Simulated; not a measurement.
# ZrB2 (P6/mmm): cost and accuracy of phonon frequencies

Which level is worth its cost for the vibrations of ZrB2 (P6/mmm)?

Main program and level: unnamed code; DFT PBEsol, scalar-relativistic, plane waves, PAW; PAW set soft_1, in the first sound run; inputs show where later runs differ.

This is a report of a sequence of runs, with most program output left out.

## 1. Starting point

Symmetry: P6/mmm, No. 191, hexagonal system. Conventional cell: a = 3.170 Å, b = 3.170 Å, c = 3.533 Å, α = 90.00°, β = 90.00°, γ = 120.00°. Nearest to Zr lie 12 B at 2.54 Å. B has 3 B at 1.83 Å and 6 Zr at 2.54 Å nearest. Farther neighbours are not listed.

## 2. Bringing the structure to rest

Harmonic phonons are second derivatives at a point where the forces vanish, and they are wanted at zero stress, so atoms and cell are relaxed first.

input.yaml reads:

```yaml
crystal:
  lattice:
    - [3.17, 0.0, 0.0]
    - [-1.585, 2.74530053, 0.0]
    - [0.0, 0.0, 3.533]
  atoms:
    - { symbol: Zr, position: [0.0, 0.0, 0.0] }
    - { symbol: B, position: [0.3333333333, 0.6666666667, 0.5] }
    - { symbol: B, position: [0.6666666667, 0.3333333333, 0.5] }
kpoints:
  mp_grid: { grid: [15, 15, 12] }
hamiltonian:
  xc: pbesol
  pseudopotentials: { kind: paw, paw: { folder: soft_1 }, xc_functional: pbe }
scf:
  occupations: { method: gaussian, width: 0.1 }
output:
  forces: true
  stress: true
  eigenvalues: true
relax:
  adjacent_minimum: "off"
  f_tol: 0.005
  max_steps: 80
  cell: { stress_tol: 0.05 }
```

On the command line:

```
$ dft run input.yaml --threads 4 --pin off --max-ram 16384MiB --backend cpu --events-out ev --progress --plain --runs-dir out
```

The job ended after 8.7 s (4 threads of Arm Neoverse V1, shared host; peak memory 0.39 GiB).

The steps of the relaxation:

```
step  energy less that of the first step (eV)  largest force component (eV/Å)  pressure (GPa)  volume (Å³)
   1                                   0.0000                          0.0000           -4.06        30.75
   2                                  -0.0039                          0.0000            2.08        29.98
   3                                  -0.0068                          0.0000            0.18        30.22
   4                                  -0.0070                          0.0000           -0.06        30.24
   5                                  -0.0070                          0.0000            0.00        30.23
  6*                                  -0.0067                          0.0000           -0.01        30.23
```

Relaxation steps marked * repeat the geometry before them on a plane-wave basis chosen anew for their cell, so energy and pressure can jump there.

The run keeps the 24 symmetry operations that it works with, so distortions that break them were not tested.

```
conventional cell, symmetrised  before  after  change
                         a (Å)   3.170  3.155  -0.5 %
                         b (Å)   3.170  3.155  -0.5 %
                         c (Å)   3.533  3.507  -0.7 %
              volume (Å³/atom)   10.25  10.08  -1.7 %
```

The relaxed structure:

```
Zr B
1.0
     3.15489    0.00000    0.00000
    -1.57744    2.73221    0.00000
     0.00000    0.00000    3.50739
Zr B
1 2
Direct
  0.00000 0.00000 0.00000
  0.33333 0.66667 0.50000
  0.66667 0.33333 0.50000
```

Numbers from this step:

```yaml
pressure: -0.01417 GPa
volume_per_atom: 10.08 Å³
gap_on_the_k_mesh: 0 eV
```

In this step the volume went from 10.25 to 10.08 Å³/atom.

## 3. Relaxing to small forces for the phonons

Phonons need a cell at rest on their own settings, so the relaxation is repeated with tight tolerances on forces and stress on the k mesh and occupations of the first response run.

input.yaml, the sections that differ from step 2:

```yaml
crystal:
  lattice:
    - [3.1548871807, 0.0, 0.0]
    - [-1.5774435904, 2.7322124446, 0.0]
    - [0.0, 0.0, 3.5073905815]
  atoms:
    - { symbol: Zr, position: [0.0, 0.0, 0.0] }
    - { symbol: B, position: [0.3333333333, 0.6666666667, 0.5] }
    - { symbol: B, position: [0.6666666667, 0.3333333333, 0.5] }
scf:
  occupations: { method: methfessel_paxton, width: 0.2 }
relax:
  adjacent_minimum: "off"
  f_tol: 0.001
  max_steps: 60
  cell: { stress_tol: 0.01 }
# kpoints, hamiltonian, output: as in step 2
```

Elapsed: 3.9 s, on 4 threads; peak memory 0.38 GiB.

Little changed from the start: no atom moved by 0.005 Å and no cell edge by 0.1 %.

Numbers from this step:

```yaml
pressure: 0.001679 GPa
```

The forces vanish by symmetry and the pressure is 0.002 GPa, within the tolerances set. The cell now holds 10.08 Å³/atom.

## 4. Phonons at this level, cutoff 420 eV, level PBEsol, PAW; PAW set soft 1

Phonons at the base level, against which the other rungs are read.

input.yaml, the sections that differ from step 3:

```yaml
crystal:
  lattice:
    - [3.1547390766, 0.0, 0.0]
    - [-1.5773695383, 2.7320841826, 0.0]
    - [0.0, 0.0, 3.5074356354]
  atoms:
    - { symbol: Zr, position: [0.0, 0.0, 0.0] }
    - { symbol: B, position: [0.3333333333, 0.6666666667, 0.5] }
    - { symbol: B, position: [0.6666666667, 0.3333333333, 0.5] }
output:
  eigenvalues: true
phonons:
  method: dfpt
# kpoints, hamiltonian, scf: as in step 3
# relax: removed
```

Elapsed: 19 s, on 4 threads; peak memory 0.83 GiB; 68 s of CPU time.

Numbers from this step:

```yaml
sum_rule_residual_before_enforcement: 1.84e-4 eV/Å²
point_group: 6/mmm
highest_optical_mode_at_the_zone_centre_no_lo_to_term: 787.5 cm⁻¹
lowest_optical_zone_centre_mode: 461.8 cm⁻¹
```

Patterns of degenerate modes are one choice out of their space. Modes at Γ, with each element's share of the kinetic energy:

```
mode  frequency (cm⁻¹)  symmetry  Zr %  B %
   1               0.0  acoustic    81   19
   2               0.0  acoustic    81   19
   3               0.0  acoustic    81   19
   4             461.8       E1u    19   81
   5             461.8       E1u    19   81
   6             480.6       A2u    19   81
   7             571.0       B1g     0  100
   8             787.5       E2g     0  100
   9             787.5       E2g     0  100
```

Displacements in mode 5 (461.8 cm⁻¹), the largest set to 1:
```
Zr1  0.00 -0.24  0.00
B2   0.00  1.00  0.00
B3   0.00  1.00  0.00
```

Displacements in mode 8 (787.5 cm⁻¹), the largest set to 1:
```
Zr1  0.00  0.00  0.00
B2   0.00  1.00  0.00
B3   0.00 -1.00  0.00
```

Acoustic zeros apart, the lowest mode solved is real, 462 cm⁻¹.

## 5. Relaxation at the next level, cutoff 420 eV, level LDA, PAW; PAW set soft 1

LDA is the simplest rung. It overbinds, so a smaller cell is to be expected. The cell is relaxed at this level first, starting from the base cell; the level goes from PBEsol, PAW; PAW set soft_1 to LDA, PAW; PAW set soft_1.

This step: DFT LDA, scalar-relativistic, plane waves, PAW; PAW set soft_1.

input.yaml, the sections that differ from step 4:

```yaml
hamiltonian:
  xc: lda
  pseudopotentials: { kind: paw, paw: { folder: soft_1 }, xc_functional: pbe }
output:
  forces: true
  stress: true
  eigenvalues: true
relax:
  adjacent_minimum: "off"
  f_tol: 0.001
  max_steps: 60
  cell: { stress_tol: 0.01 }
# crystal, kpoints, scf: as in step 4
# phonons: removed
```

It took 9.3 s on 4 threads; peak memory 0.38 GiB; 34 s of CPU time.

Relaxation path:

```
step  energy less that of the first step (eV)  largest force component (eV/Å)  pressure (GPa)  volume (Å³)
   1                                   0.0000                          0.0000           -4.84        30.23
   2                                  -0.0072                          0.0000            1.82        29.45
   3                                  -0.0092                          0.0000            0.05        29.66
   4                                  -0.0093                          0.0000           -0.04        29.66
   5                                  -0.0093                          0.0000            0.00        29.66
  6*                                  -0.0089                          0.0000           -0.02        29.66
   7                                  -0.0089                          0.0000            0.00        29.66
  8*                                  -0.0089                          0.0000            0.00        29.66
```

Relaxation steps marked * repeat the geometry before them on a plane-wave basis chosen anew for their cell, so energy and pressure can jump there.

Forces are held to the 24 operations that the run works with; a distortion that breaks them can't arise in this run.

```
conventional cell, symmetrised  before  after  change
                         a (Å)   3.155  3.133  -0.7 %
                         b (Å)   3.155  3.133  -0.7 %
                         c (Å)   3.507  3.490  -0.5 %
              volume (Å³/atom)   10.08   9.89  -1.9 %
```

Final coordinates:

```
Zr B
1.0
     3.13269    0.00000    0.00000
    -1.56635    2.71299    0.00000
     0.00000    0.00000    3.48961
Zr B
1 2
Direct
  0.00000 0.00000 0.00000
  0.33333 0.66667 0.50000
  0.66667 0.33333 0.50000
```

This step gave:

* pressure: -8.29e-6 GPa
* volume per atom: 9.886 Å³

The volume is 9.89 Å³/atom, -1.9 % against the base level.

## 6. Phonons at this level, cutoff 420 eV, level LDA, PAW; PAW set soft 1

Phonons at this level's own cell.

input.yaml, the sections that differ from step 5:

```yaml
crystal:
  lattice:
    - [3.1326920321, 0.0, 0.0]
    - [-1.5663460161, 2.7129908821, 0.0]
    - [0.0, 0.0, 3.4896093692]
  atoms:
    - { symbol: Zr, position: [0.0, 0.0, 0.0] }
    - { symbol: B, position: [0.3333333333, 0.6666666667, 0.5] }
    - { symbol: B, position: [0.6666666667, 0.3333333333, 0.5] }
output:
  eigenvalues: true
phonons:
  method: dfpt
# kpoints, hamiltonian, scf: as in step 5
# relax: removed
```

Run time: 18 s. Hardware: 4 threads; peak memory 0.81 GiB; 67 s of CPU time.

The highest optical mode at the zone centre (no LO-TO term) is 796.6 cm⁻¹, +9.1 cm⁻¹ against the base run, at a volume -1.9 % from the base. Acoustic zeros apart, the lowest mode solved is real, 468 cm⁻¹.

## 7. Relaxation at the next level, cutoff 420 eV, level PBE, PAW; PAW set soft 1

PBE is the common GGA; it tends to give cells a little large. The cell is relaxed at this level first, starting from the base cell; the level goes from PBEsol, PAW; PAW set soft_1 to PBE, PAW; PAW set soft_1.

This step: DFT PBE, scalar-relativistic, plane waves, PAW; PAW set soft_1.

input.yaml reads:

```yaml
crystal:
  lattice:
    - [3.1547390766, 0.0, 0.0]
    - [-1.5773695383, 2.7320841826, 0.0]
    - [0.0, 0.0, 3.5074356354]
  atoms:
    - { symbol: Zr, position: [0.0, 0.0, 0.0] }
    - { symbol: B, position: [0.3333333333, 0.6666666667, 0.5] }
    - { symbol: B, position: [0.6666666667, 0.3333333333, 0.5] }
kpoints:
  mp_grid: { grid: [15, 15, 12] }
hamiltonian:
  xc: pbe
  pseudopotentials: { kind: paw, paw: { folder: soft_1 } }
scf:
  occupations: { method: methfessel_paxton, width: 0.2 }
output:
  forces: true
  stress: true
  eigenvalues: true
relax:
  adjacent_minimum: "off"
  f_tol: 0.001
  max_steps: 60
  cell: { stress_tol: 0.01 }
```

Elapsed: 10 s, on 4 threads; peak memory 0.39 GiB.

The steps of the relaxation:

```
step  energy less that of the first step (eV)  largest force component (eV/Å)  pressure (GPa)  volume (Å³)
   1                                   0.0000                          0.0000            4.97        30.23
   2                                  -0.0051                          0.0000           -2.07        31.14
   3                                  -0.0092                          0.0000           -0.37        30.89
   4                                  -0.0094                          0.0000            0.02        30.84
   5                                  -0.0094                          0.0000            0.00        30.85
  6*                                  -0.0098                          0.0000            0.02        30.85
   7                                  -0.0098                          0.0000            0.00        30.85
  8*                                  -0.0098                          0.0000            0.00        30.85
```

Relaxation steps marked * repeat the geometry before them on a plane-wave basis chosen anew for their cell, so energy and pressure can jump there.

The run keeps the 24 symmetry operations that it works with, so distortions that break them were not tested.

```
conventional cell, symmetrised  before  after  change
                         a (Å)   3.155  3.171  +0.5 %
                         b (Å)   3.155  3.171  +0.5 %
                         c (Å)   3.507  3.543  +1.0 %
              volume (Å³/atom)   10.08  10.28  +2.0 %
```

The relaxed structure:

```cif
data_structure
_symmetry_space_group_name_H-M 'P 1'
_symmetry_Int_Tables_number 1
_cell_length_a 3.1709
_cell_length_b 3.1709
_cell_length_c 3.5429
_cell_angle_alpha 90.000
_cell_angle_beta 90.000
_cell_angle_gamma 120.000
_cell_volume 30.85
loop_
_atom_site_label
_atom_site_type_symbol
_atom_site_fract_x
_atom_site_fract_y
_atom_site_fract_z
_atom_site_occupancy
Zr1 Zr 0.00000 0.00000 0.00000 1
B2 B 0.33333 0.66667 0.50000 1
B3 B 0.66667 0.33333 0.50000 1
```

The volume is 10.28 Å³/atom, +2.0 % against the base level.

The cell grew by 2.0 % in volume.

## 8. Phonons at this level, cutoff 420 eV, level PBE, PAW; PAW set soft 1

input.yaml, the sections that differ from step 7:

```yaml
crystal:
  lattice:
    - [3.1709222583, 0.0, 0.0]
    - [-1.5854611292, 2.7460992292, 0.0]
    - [0.0, 0.0, 3.5428634952]
  atoms:
    - { symbol: Zr, position: [0.0, 0.0, 0.0] }
    - { symbol: B, position: [0.3333333333, 0.6666666667, 0.5] }
    - { symbol: B, position: [0.6666666667, 0.3333333333, 0.5] }
output:
  eigenvalues: true
phonons:
  method: dfpt
# kpoints, hamiltonian, scf: as in step 7
# relax: removed
```

Elapsed: 19 s, on 4 threads; peak memory 0.83 GiB; 69 s of CPU time.

The highest optical mode at the zone centre (no LO-TO term) is 767.3 cm⁻¹, -20.2 cm⁻¹ against the base run, at a volume +2.0 % from the base. Acoustic zeros apart, the lowest mode solved is real, 449 cm⁻¹.

## 9. Relaxation at the next level, cutoff 420 eV, level PBE+D3(BJ), PAW; PAW set soft 1

PBE is the common GGA; it tends to give cells a little large. A dispersion correction is added, which pulls weakly bound parts together and so changes the cell and the soft modes. The cell is relaxed at this level first, starting from the base cell; the level goes from PBEsol, PAW; PAW set soft_1 to PBE+D3(BJ), PAW; PAW set soft_1. More than one thing changes, so a shift can't be laid on one alone.

This step: DFT PBE+D3(BJ), scalar-relativistic, plane waves, PAW; PAW set soft_1.

input.yaml reads:

```yaml
crystal:
  lattice:
    - [3.1547390766, 0.0, 0.0]
    - [-1.5773695383, 2.7320841826, 0.0]
    - [0.0, 0.0, 3.5074356354]
  atoms:
    - { symbol: Zr, position: [0.0, 0.0, 0.0] }
    - { symbol: B, position: [0.3333333333, 0.6666666667, 0.5] }
    - { symbol: B, position: [0.6666666667, 0.3333333333, 0.5] }
kpoints:
  mp_grid: { grid: [15, 15, 12] }
hamiltonian:
  xc: pbe
  dispersion: d3bj
  pseudopotentials: { kind: paw, paw: { folder: soft_1 } }
scf:
  occupations: { method: methfessel_paxton, width: 0.2 }
output:
  forces: true
  stress: true
  eigenvalues: true
relax:
  adjacent_minimum: "off"
  f_tol: 0.001
  max_steps: 60
  cell: { stress_tol: 0.01 }
```

Wall time 6 s (4 threads); peak memory 0.39 GiB; 22 s of CPU time.

Relaxation path:

```
step  energy less that of the first step (eV)  largest force component (eV/Å)  pressure (GPa)  volume (Å³)
   1                                   0.0000                          0.0000           -1.47        30.23
   2                                  -0.0013                          0.0000            0.16        30.04
   3                                  -0.0013                          0.0000           -0.04        30.06
   4                                  -0.0013                          0.0000            0.00        30.06
  5*                                  -0.0012                          0.0000           -0.01        30.06
```

Relaxation steps marked * repeat the geometry before them on a plane-wave basis chosen anew for their cell, so energy and pressure can jump there.

The run keeps the 24 symmetry operations that it works with, so distortions that break them were not tested.

```
conventional cell, symmetrised  before  after  change
                         a (Å)   3.155  3.144  -0.3 %
                         b (Å)   3.155  3.144  -0.3 %
                         c (Å)   3.507  3.510  +0.1 %
              volume (Å³/atom)   10.08  10.02  -0.6 %
```

The relaxed structure:

```xyz
3
Lattice="3.1445 0.0000 0.0000 -1.5722 2.7232 0.0000 0.0000 0.0000 3.5103" Properties=species:S:1:pos:R:3 pbc="T T T"
Zr    0.0000    0.0000    0.0000
B     0.0000    1.8155    1.7552
B     1.5722    0.9077    1.7552
```

The volume is 10.02 Å³/atom, -0.6 % against the base level.

The cell shrank by 0.6 % in volume.

## 10. Phonons at this level, cutoff 420 eV, level PBE+D3(BJ), PAW; PAW set soft 1

input.yaml, the sections that differ from step 9:

```yaml
crystal:
  lattice:
    - [3.1444759371, 0.0, 0.0]
    - [-1.5722379686, 2.7231960432, 0.0]
    - [0.0, 0.0, 3.5103337304]
  atoms:
    - { symbol: Zr, position: [0.0, 0.0, 0.0] }
    - { symbol: B, position: [0.3333333333, 0.6666666667, 0.5] }
    - { symbol: B, position: [0.6666666667, 0.3333333333, 0.5] }
output:
  eigenvalues: true
phonons:
  method: dfpt
# kpoints, hamiltonian, scf: as in step 9
# relax: removed
```

It took 19 s on 4 threads; peak memory 0.82 GiB.

The highest optical mode at the zone centre (no LO-TO term) is 796.9 cm⁻¹, +9.4 cm⁻¹ against the base run, at a volume -0.6 % from the base. Acoustic zeros apart, the lowest mode solved is real, 465 cm⁻¹.

## 11. Relaxation at the next level, cutoff 500 eV, level r2SCAN, PAW; PAW set soft 1

The meta-GGA r2SCAN uses the kinetic energy density and often gives cells nearer experiment than a GGA. The cell is relaxed at this level first, starting from the base cell; the level goes from PBEsol, PAW; PAW set soft_1 to r2SCAN, PAW; PAW set soft_1, with a cutoff of 500 eV.

This step: DFT r2SCAN, scalar-relativistic, plane waves, PAW; PAW set soft_1.

input.yaml reads:

```yaml
crystal:
  lattice:
    - [3.1547390766, 0.0, 0.0]
    - [-1.5773695383, 2.7320841826, 0.0]
    - [0.0, 0.0, 3.5074356354]
  atoms:
    - { symbol: Zr, position: [0.0, 0.0, 0.0] }
    - { symbol: B, position: [0.3333333333, 0.6666666667, 0.5] }
    - { symbol: B, position: [0.6666666667, 0.3333333333, 0.5] }
kpoints:
  mp_grid: { grid: [15, 15, 12] }
hamiltonian:
  xc: r2scan
  pseudopotentials: { kind: paw, paw: { folder: soft_1 } }
scf:
  occupations: { method: methfessel_paxton, width: 0.2 }
output:
  forces: true
  stress: true
  eigenvalues: true
  write_density: true
  write_potential: true
  elf: true
  volumetric_format: npy
relax:
  adjacent_minimum: "off"
  f_tol: 0.001
  max_steps: 60
  cell: { stress_tol: 0.01 }
```

Elapsed: 17 s, on 4 threads; peak memory 0.47 GiB.

[end of part 1 of 2]

[Logs are printed without paths, hosts, clocks, repeated set-up lines and the standing remarks that a program may print on its own settings, such as how far it seeks lower states.]

[Hosts, paths, dates, database ids (printed as entryN), source tags and the programs' standing remarks are cut or masked in the printed files.]
